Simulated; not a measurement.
# TiO2 (Anatase, I4_1/amd): stress along the axis against strain, fitted and tested on a withheld row

System: TiO2 (Anatase, I4_1/amd), 4 O and 2 Ti in the cell. From the study “TiO2 (Anatase, I4_1/amd) under uniaxial strain along c”.

Method: DFT LDA, scalar-relativistic, plane waves, PAW; PAW set soft_1. Settings shared by all rows: cutoff 420 eV. The PAW files were made for PBE; the program adapts parts of them to the functional of the run, but their partial waves stay those of PBE, an approximation that was not tested in this session. Only the zone centre was solved, so an instability at another wavevector cannot show here.

Stress is positive in compression; energies are extrapolated to zero smearing, and E0 is that at rest; the edges not held and the atoms are relaxed in each cell.

Computed values, one withheld:

```
strain (%)  stress along the axis (GPa)
        -4                        4.881
        -3                        3.548
        -2                            ?
        -1                        1.119
         0                       -0.004
         1                       -1.079
         2                       -2.124
         3                       -3.147
         4                       -4.160
```

**Question.** What stress along the axis should the row at strain = -2 % hold? Fit a suitable law to the other rows.

**Law.** Hooke's law makes the stress proportional to the strain at first, and higher-order elasticity bends the line, so a cubic is fitted; stress is positive in compression. In symbols, σ = c0 + c1 x + c2 x² + c3 x³, x in %, with stress along the axis in GPa.

**Fit.** Least squares on 8 rows gives c0 = -0.0034387, c1 = -1.09737, c2 = 0.022725 and c3 = -0.0020484.

```
strain (%)  computed      fit  computed − fit
        -4     4.881   4.8807          0.0003
        -3     3.548   3.5485         -0.0005
        -1     1.119   1.1187          0.0003
         0    -0.004  -0.0034         -0.0006
         1    -1.079  -1.0801          0.0011
         2    -2.124  -2.1237         -0.0003
         3    -3.147  -3.1463         -0.0007
         4    -4.160  -4.1604          0.0004
```

The slope at zero strain gives a Young’s modulus of −100 c1 = 110 GPa along c.

**Prediction.** At strain = -2 % the law predicts 2.2986 GPa. The computed value is 2.299 GPa, within one unit of its last digit of the prediction. The row lies between fitted rows, so this is an interpolation. The miss is of the size of the rounding of the printed values.

Measured cost of this study's runs, whether or not they are used above (LDA, TiO2, 6 atoms, cutoff 420 eV), all on 8 threads of Arm Neoverse N1, shared host:

| run | k-mesh | runs | wall time |
| --- | --- | --- | --- |
| cell relaxation | 10×10×10 | 1 | 26 s |
| cell relaxation | 12×12×12 | 9 | 9.4 to 34 s each |
| DFPT phonons | 12×12×12 | 9 | 8.3 to 10 min each |

[Logs are printed without paths, hosts, clocks, repeated set-up lines and the standing remarks that a program may print on its own settings, such as how far it seeks lower states.]

[Hosts, paths, dates, database ids (printed as entryN), source tags and the programs' standing remarks are cut or masked in the printed files.]
